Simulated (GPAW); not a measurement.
# EuGa4: which magnetic order is lowest, part 2 of 2

A self-consistent run ends on one state, which hangs on the start. Several orders of EuGa4 are started in GPAW and their energies compared.

GPAW 26.7.0; PBE with U = 6 eV on Eu f; plane waves with GPAW's PAW setups, scalar-relativistic.

So far. Step 2 (Start 1: ferro +): After 12 cycles the largest moment stands at 6.79 μB. Step 3 (Order 2, typed as antiferro q=(0,1/2,0) +-): It lies 0.499 meV a seeded atom under the first start, and its largest moment is 6.79 μB against 6.79 μB.

The database entry behind the starting cell differs from later determinations by our own check (about 0.5 % long), so it need not match the best structure at ambient conditions.

## 4. Order 3, typed as antiferro q=(1/2,1/2,1/2) +-

Another pattern of signs weighs the neighbour shells otherwise.

This order needs a doubled cell of 10 atoms. Its mesh is chosen so that both cells sample the same points.

File order3.py:

```python
import json
import numpy as np
from ase import Atoms
from ase.parallel import paropen, parprint
from gpaw import GPAW

atoms = Atoms(['Eu', 'Eu', 'Ga', 'Ga', 'Ga', 'Ga', 'Ga', 'Ga', 'Ga', 'Ga'],
    cell=[[-4.42, 4.42, 10.72],
         [0.0, 0.0, 10.72],
         [0.0, 4.42, 0.0]],
    scaled_positions=[[0.0, 0.0, 0.0],
         [0.5, 0.0, 0.0],
         [0.0, 0.25, 0.5],
         [0.5, 0.25, 0.5],
         [0.5, 0.75, 0.5],
         [0.0, 0.75, 0.5],
         [0.0, 0.38, 0.0],
         [0.5, 0.38, 0.0],
         [0.0, 0.62, 0.0],
         [0.5, 0.62, 0.0]],
    pbc=True,
    magmoms=[7.0, -7.0, 0.0, 0.0, 0.0, 0.0, 0.0, 0.0, 0.0, 0.0])
atoms.calc = GPAW(mode={'name': 'pw', 'ecut': 700},
    xc='PBE',
    kpts={'size': (5, 10, 10), 'gamma': True},
    occupations={'name': 'fermi-dirac', 'width': 0.05},
    convergence={'density': 1e-05, 'energy': 1e-05},
    maxiter=200,
    setups={'Eu': ':f,6.0'},
    symmetry={'tolerance': 1e-4},
    txt='order3.txt')
e = atoms.get_potential_energy(force_consistent=True)
res = {'free_energy': e, 'energy_sigma0': atoms.get_potential_energy(), 'fermi_energy': atoms.calc.get_fermi_level()}
res['moments'] = atoms.get_magnetic_moments().tolist()
res['total'] = atoms.get_magnetic_moment()
parprint('site moments (muB):', np.round(res['moments'], 3))
parprint(f"total moment: {res['total']:.3f} muB")
parprint(f'free energy: {e:.6f} eV')
atoms.calc.write('order3.gpw')
with paropen('results.json', 'w') as f:
    json.dump(res, f)
```

Launch:

```bash
> OMP_NUM_THREADS=1 mpirun -n 4 gpaw python order3.py > order3.log
```

The program printed:

```text
UserWarning: The angles between your unit-cell vectors are 90.0, 69.1 and 30.2 degrees.  Results may be wrong!  Please Niggli-reduce your unit-cell so that the angles are closer to 90 degrees:

  from ase.build import niggli_reduce
  niggli_reduce(atoms)

UserWarning: The angles between your unit-cell vectors are 90.0, 69.1 and 30.2 degrees.  Results may be wrong!  Please Niggli-reduce your unit-cell so that the angles are closer to 90 degrees:

  from ase.build import niggli_reduce
  niggli_reduce(atoms)

[...]
SCF iterations
|iter     |      energy | eigst |  dens |  magmom |
|---------|-------------|-------|-------|---------|
|iter:   1|       0s |  -47.235957 | +0.74 |       |  +0.0000|
|iter:   2|     298s |  -47.230115 | -1.42 | -1.15 |  +0.0000|
|iter:   3|     595s |  -47.205783 | -0.90 | -1.17 |  -0.0000|
|iter:   4|     893s |  -47.163448 | -1.05 | -1.64 |  +0.0000|
|iter:   5|    1195s |  -47.142555 | -2.03 | -1.92 |  -0.0000|
|iter:   6|    1494s |  -47.143105 | -3.22 | -2.49 |  +0.0000|
|iter:   7|    1794s |  -47.143208 | -4.12 | -2.93 |  -0.0000|
|iter:   8|    2093s |  -47.143232c| -4.81 | -3.21 |  +0.0000|
|iter:   9|    2393s |  -47.143239c| -5.66 | -3.71 |  -0.0000|
```

The job ended after 52 min (4 MPI ranks of Arm Neoverse V1, shared host; peak memory 8.1 GiB).

The program warns that the cell vectors are strongly skewed. A reduced cell would be the safer input.

The run was cut off at its time limit.

The skewed cell forces a large grid; a reduced cell would run far faster.

## 5. Start 4: no spin polarisation

This run holds no moments, which gives a state to set the others against.

File nospin.py:

```python
import json
import numpy as np
from ase import Atoms
from ase.parallel import paropen, parprint
from gpaw import GPAW

atoms = Atoms(['Eu', 'Ga', 'Ga', 'Ga', 'Ga'],
    cell=[[-2.21, 2.21, 5.36],
         [2.21, -2.21, 5.36],
         [2.21, 2.21, -5.36]],
    scaled_positions=[[0.0, 0.0, 0.0],
         [0.75, 0.25, 0.5],
         [0.25, 0.75, 0.5],
         [0.38, 0.38, 0.0],
         [0.62, 0.62, 0.0]],
    pbc=True)
atoms.calc = GPAW(mode={'name': 'pw', 'ecut': 700},
    xc='PBE',
    kpts={'size': (10, 10, 10), 'gamma': True},
    occupations={'name': 'fermi-dirac', 'width': 0.05},
    convergence={'density': 1e-05, 'energy': 1e-05},
    maxiter=200,
    setups={'Eu': ':f,6.0'},
    symmetry={'tolerance': 1e-4},
    txt='nospin.txt')
e = atoms.get_potential_energy(force_consistent=True)
res = {'free_energy': e, 'energy_sigma0': atoms.get_potential_energy(), 'fermi_energy': atoms.calc.get_fermi_level()}
parprint(f'free energy: {e:.6f} eV')
atoms.calc.write('nospin.gpw')
with paropen('results.json', 'w') as f:
    json.dump(res, f)
```

Launch:

```bash
> OMP_NUM_THREADS=1 mpirun -n 4 gpaw python nospin.py > nospin.log
```

The program printed:

```text
free energy: -11.174385 eV

--- nospin.txt ---
Input parameters:
  mode=PW(ecut=700),
  convergence={'density': 1e-05, 'energy': 1e-05},
  kpts=MonkhorstPack(size=(10, 10, 10), gamma=True),
  maxiter=200,
  occupations=Occupations(name='fermi-dirac', width=0.05),
  setups={'Eu': ':f,6.0'},
  symmetry=Symmetry(tolerance=0.0001),
  xc=XC(name='PBE')

Diagonalizing LCAO Hamiltonian
Converting LCAO to pw mode

       Ga

[...]
|          0 |       -33.601 |     2.000 |
|        ... |               |           |
|          8 |         4.872 |     2.000 |
|          9 |         4.872 |     2.000 |
|         10 |         4.994 |     2.000 |
|         11 |         6.047 |     2.000 |
[...]
|         18 |         8.636 |     0.000 |
|         19 |         9.929 |     0.000 |
|         20 |        10.303 |     0.000 |
|         21 |        11.115 |     0.000 |

No gap
No difference between direct/indirect transitions


[key lines of the parts left out:]
Free energy:     -11.174385
Converged in 57 steps
dipole moment: (-12.398915, -12.398915, -30.071578)  # |e|*Ang
Fermi level: 7.543
```

The job ended after 7 min (4 MPI ranks; peak memory 1.3 GiB).

This step gave:

```
final state : non-magnetic (no spin polarisation)
```

It lies 12400 meV a seeded atom over the first start.

## 6. Ranking

These are free energies at a smearing of 0.05 eV, so its entropy term is in the differences. They are divided by the number of seeded atoms, so that cells of unlike size compare. Wavevectors q in the names are fractions of the reciprocal vectors of the first run's cell.

Orders:

```csv
start,final state,typed order kept,energy over the lowest (meV a seeded atom),largest site moment (μB),net moment (μB a primitive cell),mesh matched,CPU time (s)
ferro +,ferromagnetic,yes,0.4992,6.791,7.022,yes,778.1
"antiferro q=(0,1/2,0) +-",antiferromagnetic,yes,0,6.794,0,yes,6704
no spin polarisation,non-magnetic,-,12401,0,0,yes,1684
```

## 7. Results

* lowest state found: antiferromagnetic (typed antiferro q=(0,1/2,0) +-)
* largest site moment: 6.79 μB
* next state: ferromagnetic, 0.499 meV a seeded atom higher
* run without spin seeds, over the lowest: 12401 meV a seeded atom

**Reading.** The lowest state found is antiferromagnetic, reached from the start antiferro q=(0,1/2,0) +-, with moments up to 6.79 μB. The two lowest states lie so close that the mesh, the functional or spin–orbit coupling could swap them. 1 start gave no converged result and is missing from the ranking; where cut off, the energy had nearly settled, -2.2 meV a seeded atom from the lowest, so the ranking at the top is open. Under a U a spinless open shell is left with part-filled orbitals, which the U penalises, so its energy is no clean measure of what the moments gain. This is the lowest of 3 finished starts, no proof of the ground state. Computed site moments are spin alone, inside the augmentation sphere; measured ones also hold the orbital part and what lies outside the sphere, and fluctuations can lower them. The f shell is half filled, so the spin-only picture is fair.

Computed beside measured:

| quantity | measured | PBE with U = 6 eV on Eu f |
| --- | --- | --- |
| moment (Eu) (μB) | 6.4 | 6.79 (+6.2 %) |

Measured values from arxiv:1607.02239 (2016).

**Verdict.** The moment is off by +6.2 %. No cell relaxation is part of this session.

[Logs and program files are shortened in this print: banners, set-up blocks, solver, clock and traceback lines can be left out without a mark of their own.]

[Logs are printed without paths, hosts, clocks, repeated set-up lines and the standing remarks that a program may print on its own settings, such as how far it seeks lower states.]

[Hosts, paths, dates, database ids (printed as entryN), source tags and the programs' standing remarks are cut or masked in the printed files.]

[Where a cell is said to come from a database of computed structures, the database is the Materials Project.]
